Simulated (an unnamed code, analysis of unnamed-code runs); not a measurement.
## Moving an added hole between O sites in YPO4 (I4_1/amd)

Aim: the energy barrier that a trapped hole meets when it moves from one O atom to another one nearby in YPO4 (I4_1/amd). The model is a cell of 96 host atoms.

Program: the unnamed code. Level of theory: plane-wave PAW DFT, PBEsol+U; relaxation of all atoms of a supercell at fixed charge in a uniform background; PAW set soft_1. Results are calculated unless marked as measured.

## Step 1: Set-up

The cell holds 96 atoms: 16 Y, 16 P and 64 O. Its edges and angles: a = 11.446 Å, b = 11.446 Å, c = 11.446 Å, α = 106.0°, β = 106.0°, γ = 116.8°. It derives from YPO4 (space group I4_1/amd). Nearest the centre at fractional (0.206, 0.456, 0.250): P3 at 0.97 Å, O10 at 1.21 Å, O11 at 1.21 Å, Y26 at 2.03 Å, O7 at 2.28 Å, O6 at 2.28 Å, O33 at 2.69 Å, O12 at 2.69 Å.

Hubbard terms: O p 8.0 eV. They were chosen, not fitted, to curb self-interaction in the shells named, the trial site's among them. The two sites are O10 and O11. The cell's shortest repeat is 11.4 Å.

## Step 2: The cell without the carrier

The neutral cell is relaxed first, from small random displacements, so that bond lengths and moments with the carrier can be set beside those of a relaxed cell without it.

Contents of neutral.relax/input.yaml:

```yaml
crystal:
  lattice:
    - [-6.89181453, 6.89181453, 6.00137829]
    - [6.89181453, -6.89181453, 6.00137829]
    - [6.89181453, 6.89181453, -6.00137829]
  atoms:
    - { symbol: "Y", position: [0.0, 0.0, 0.0] }
    - { symbol: "Y", position: [0.375, 0.125, 0.25] }
    - { symbol: P, position: [0.125, 0.375, 0.25] }
    - { symbol: P, position: [0.25, 0.25, 0.0] }
    - { symbol: O, position: [0.081665, 0.169382, 0.412283] }
    - { symbol: O, position: [0.044382, 0.382099, 0.337717] }
    - { symbol: O, position: [0.044382, 0.206665, 0.162283] }
    - { symbol: O, position: [0.257099, 0.169382, 0.087717] }
    - { symbol: O, position: [0.330618, 0.242901, 0.412283] }
    - { symbol: O, position: [0.293335, 0.455618, 0.337717] }
    - { symbol: O, position: [0.117901, 0.455618, 0.162283] }
    - { symbol: O, position: [0.330618, 0.418335, 0.087717] }
    - { symbol: "Y", position: [0.0, 0.0, 0.5] }
    - { symbol: "Y", position: [0.375, 0.125, 0.75] }
    - { symbol: P, position: [0.125, 0.375, 0.75] }
    - { symbol: P, position: [0.25, 0.25, 0.5] }
    - { symbol: O, position: [0.081665, 0.169382, 0.912283] }
    - { symbol: O, position: [0.044382, 0.382099, 0.837717] }
    - { symbol: O, position: [0.044382, 0.206665, 0.662283] }
    - { symbol: O, position: [0.257099, 0.169382, 0.587717] }
    - { symbol: O, position: [0.330618, 0.242901, 0.912283] }
    - { symbol: O, position: [0.293335, 0.455618, 0.837717] }
    - { symbol: O, position: [0.117901, 0.455618, 0.662283] }
    - { symbol: O, position: [0.330618, 0.418335, 0.587717] }
    - { symbol: "Y", position: [0.0, 0.5, 0.0] }
    - { symbol: "Y", position: [0.375, 0.625, 0.25] }
    - { symbol: P, position: [0.125, 0.875, 0.25] }
    - { symbol: P, position: [0.25, 0.75, 0.0] }
    - { symbol: O, position: [0.081665, 0.669382, 0.412283] }
    - { symbol: O, position: [0.044382, 0.882099, 0.337717] }
    - { symbol: O, position: [0.044382, 0.706665, 0.162283] }
    - { symbol: O, position: [0.257099, 0.669382, 0.087717] }
    - { symbol: O, position: [0.330618, 0.742901, 0.412283] }
    - { symbol: O, position: [0.293335, 0.955618, 0.337717] }
    - { symbol: O, position: [0.117901, 0.955618, 0.162283] }
    - { symbol: O, position: [0.330618, 0.918335, 0.087717] }
    - { symbol: "Y", position: [0.0, 0.5, 0.5] }
    - { symbol: "Y", position: [0.375, 0.625, 0.75] }
    - { symbol: P, position: [0.125, 0.875, 0.75] }
    - { symbol: P, position: [0.25, 0.75, 0.5] }
    - { symbol: O, position: [0.081665, 0.669382, 0.912283] }
    - { symbol: O, position: [0.044382, 0.882099, 0.837717] }
    - { symbol: O, position: [0.044382, 0.706665, 0.662283] }
    - { symbol: O, position: [0.257099, 0.669382, 0.587717] }
    - { symbol: O, position: [0.330618, 0.742901, 0.912283] }
    - { symbol: O, position: [0.293335, 0.955618, 0.837717] }
    - { symbol: O, position: [0.117901, 0.955618, 0.662283] }
    - { symbol: O, position: [0.330618, 0.918335, 0.587717] }
    - { symbol: "Y", position: [0.5, 0.0, 0.0] }
    - { symbol: "Y", position: [0.875, 0.125, 0.25] }
    - { symbol: P, position: [0.625, 0.375, 0.25] }
    - { symbol: P, position: [0.75, 0.25, 0.0] }
    - { symbol: O, position: [0.581665, 0.169382, 0.412283] }
    - { symbol: O, position: [0.544382, 0.382099, 0.337717] }
    - { symbol: O, position: [0.544382, 0.206665, 0.162283] }
    - { symbol: O, position: [0.757099, 0.169382, 0.087717] }
    - { symbol: O, position: [0.830618, 0.242901, 0.412283] }
    - { symbol: O, position: [0.793335, 0.455618, 0.337717] }
    - { symbol: O, position: [0.617901, 0.455618, 0.162283] }
    - { symbol: O, position: [0.830618, 0.418335, 0.087717] }
    - { symbol: "Y", position: [0.5, 0.0, 0.5] }
    - { symbol: "Y", position: [0.875, 0.125, 0.75] }
    - { symbol: P, position: [0.625, 0.375, 0.75] }
    - { symbol: P, position: [0.75, 0.25, 0.5] }
    - { symbol: O, position: [0.581665, 0.169382, 0.912283] }
    - { symbol: O, position: [0.544382, 0.382099, 0.837717] }
    - { symbol: O, position: [0.544382, 0.206665, 0.662283] }
    - { symbol: O, position: [0.757099, 0.169382, 0.587717] }
    - { symbol: O, position: [0.830618, 0.242901, 0.912283] }
    - { symbol: O, position: [0.793335, 0.455618, 0.837717] }
    - { symbol: O, position: [0.617901, 0.455618, 0.662283] }
    - { symbol: O, position: [0.830618, 0.418335, 0.587717] }
    - { symbol: "Y", position: [0.5, 0.5, 0.0] }
    - { symbol: "Y", position: [0.875, 0.625, 0.25] }
    - { symbol: P, position: [0.625, 0.875, 0.25] }
    - { symbol: P, position: [0.75, 0.75, 0.0] }
    - { symbol: O, position: [0.581665, 0.669382, 0.412283] }
    - { symbol: O, position: [0.544382, 0.882099, 0.337717] }
    - { symbol: O, position: [0.544382, 0.706665, 0.162283] }
    - { symbol: O, position: [0.757099, 0.669382, 0.087717] }
    - { symbol: O, position: [0.830618, 0.742901, 0.412283] }
    - { symbol: O, position: [0.793335, 0.955618, 0.337717] }
    - { symbol: O, position: [0.617901, 0.955618, 0.162283] }
    - { symbol: O, position: [0.830618, 0.918335, 0.087717] }
    - { symbol: "Y", position: [0.5, 0.5, 0.5] }
    - { symbol: "Y", position: [0.875, 0.625, 0.75] }
    - { symbol: P, position: [0.625, 0.875, 0.75] }
    - { symbol: P, position: [0.75, 0.75, 0.5] }
    - { symbol: O, position: [0.581665, 0.669382, 0.912283] }
    - { symbol: O, position: [0.544382, 0.882099, 0.837717] }
    - { symbol: O, position: [0.544382, 0.706665, 0.662283] }
    - { symbol: O, position: [0.757099, 0.669382, 0.587717] }
    - { symbol: O, position: [0.830618, 0.742901, 0.912283] }
    - { symbol: O, position: [0.793335, 0.955618, 0.837717] }
    - { symbol: O, position: [0.617901, 0.955618, 0.662283] }
    - { symbol: O, position: [0.830618, 0.918335, 0.587717] }
basis:
  ecutwfc: 420
  xc_grid: 2
hamiltonian:
  xc: pbesol
  hubbard:
    sites: [{ species: O, l: p, u_eff: 8.0 }]
    projectors: ortho-atomic
  pseudopotentials: { kind: paw, paw: { folder: soft_1 }, xc_functional: pbe }
kpoints:
  mp_grid: { grid: [1, 1, 1] }
scf:
  occupations: { method: fermi_dirac, width: 0.01 }
  max_iter: 120
  lower_state_search: "off"
output:
  forces: true
relax:
  f_tol: 0.02
  max_steps: 70
  random_displacement: { amplitude: 0.04, seed: 4544 }
checkpoint:
  write: "../neutral.relax.run"
  compress: false
  write_wavefunctions: true
  write_every: 100000
```

Launch:

```bash
$ dft run input.yaml --threads 4 --pin off --max-ram 17899MiB --backend cpu --events-out ev --progress --plain --runs-dir out
```

Numbers of over 12 decimals in the logs are rounded to 6 here.

The log of the run:

```text
[... repeated set-up lines and file paths are left out, and long positions are rounded to six places ...]
Engine: dft, aarch64-unknown-linux-gnu
Pseudopotentials: kind: paw
Pseudopotential: Y, paw, valence charge 11, recommended cutoff 420 eV (normal), soft_1/Y.paw
Pseudopotential: P, paw, valence charge 5, recommended cutoff 420 eV (normal), soft_1/P.paw
Pseudopotential: O, paw, valence charge 6, recommended cutoff 420 eV (normal), soft_1/O.paw
Functional definition: PBEsol
  exchange = pbesol_x
  correlation = pbesol_c
Crystal: 96 atoms, lattice volume = 1140.192 Å³
Basis set: ecut = 420 eV, 22273 PW (Γ), exchange–correlation on 160×160×160 points (8 copies of the dense FFT grid, shifted against one another)
Bands: 416, of which v1, the nominal top of the filled ones, is band 320 counted from 1 (319 counted from 0)
Symmetry: 1 space group operations
k-points: 1
Non-local potential: Y, projectors of the file, l = 0: 3, l = 1: 2, l = 2: 2, l = 3: 1
Non-local potential: P, projectors of the file, l = 0: 2, l = 1: 2, l = 2: 1
Non-local potential: O, projectors of the file, l = 0: 2, l = 1: 2, l = 2: 1
PAW form: soft (Blöchl's): semilocal exchange-correlation on the pseudo side does not see the compensation charge
PAW frozen core: Y, regenerated for the run's functional, and the local potential with it (the file was generated under x = pbe(κ = 0.804, μ = 0.219515), c = pbe(β = 0.066725))
PAW frozen core: P, regenerated for the run's functional, and the local potential with it (the file was generated under x = pbe(κ = 0.804, μ = 0.219515), c = pbe(β = 0.066725))
[...]
atom   7  O     -0.00016652    -0.00041723    -0.00067360
  [... 2 atoms left out ...]
  atom  10  O     -0.00006851     0.00034014     0.00011471
  atom  11  O     -0.00015427     0.00007457    -0.00009426
  atom  12  O     -0.00054302     0.00062363    -0.00035253
  [... 13 atoms left out ...]
  atom  26  Y     -0.00009426     0.00034793     0.00001729
  [... 5 atoms left out ...]
  atom  32  O      0.00013720    -0.00045417    -0.00001928
  atom  33  O      0.00023635     0.00024434     0.00013175
  [... 43 atoms left out ...]
  atom  77  O      0.00010720    -0.00011176     0.00020017
  [... 19 atoms left out ...]
  max |Σ_I F_I| component: 4.05e-5 eV/Å
--- Band table (eV) ---
  k-point 0: bands = ["-33.7328", "-33.7328", "-33.7315", "-33.7314", [... 408 left out ...] "16.1293", "16.4485", "16.4486", "16.4486"]
Occupation matrices written to <dir>
--- Relaxed structure (5 steps of the walk, 5 accepted, 0 SCFs on fresh bases) ---
  F+E_penalty+E_count = -108405.07352522 eV   max|allowed force component| = 1.164e-3 eV/Å
  atoms:
    - { symbol: Y, position: [-0.000478, -0.000214, -9.291699283296241e-5] }
    - { symbol: Y, position: [0.374527, 0.124792, 0.249915] }
    - { symbol: P, position: [0.124530, 0.374793, 0.249905] }
    [... 2 atoms left out ...]
    - { symbol: O, position: [0.045905, 0.382644, 0.336374] }
    - { symbol: O, position: [0.045919, 0.209700, 0.163441] }
    [... 2 atoms left out ...]
    - { symbol: O, position: [0.289623, 0.453418, 0.336379] }
    - { symbol: O, position: [0.116677, 0.453412, 0.163430] }
    - { symbol: O, position: [0.328132, 0.414880, 0.086358] }
    [... 13 atoms left out ...]
    - { symbol: Y, position: [0.374530, 0.624789, 0.249899] }
    [... 5 atoms left out ...]
    - { symbol: O, position: [0.257386, 0.671165, 0.086377] }
    - { symbol: O, position: [0.328143, 0.741938, 0.413418] }
    [... 43 atoms left out ...]
    - { symbol: O, position: [0.584430, 0.671168, 0.413436] }
    [... 19 atoms left out ...]
[key lines of the parts left out:]
SCF converged after 6 iterations
Free energy (F): -108405.073525 eV
Fermi energy:    8.205122 eV
```

It took 66 s on 4 threads of Arm Neoverse V2, shared host; peak memory 1.8 GiB.

The largest displacement from an ideal site is 0.030 Å.

(Continued in part 2 of 4.)

[Logs are printed without paths, hosts, clocks, repeated set-up lines and the standing remarks that a program may print on its own settings, such as how far it seeks lower states.]

[Hosts, paths, dates, database ids (printed as entryN), source tags and the programs' standing remarks are cut or masked in the printed files.]
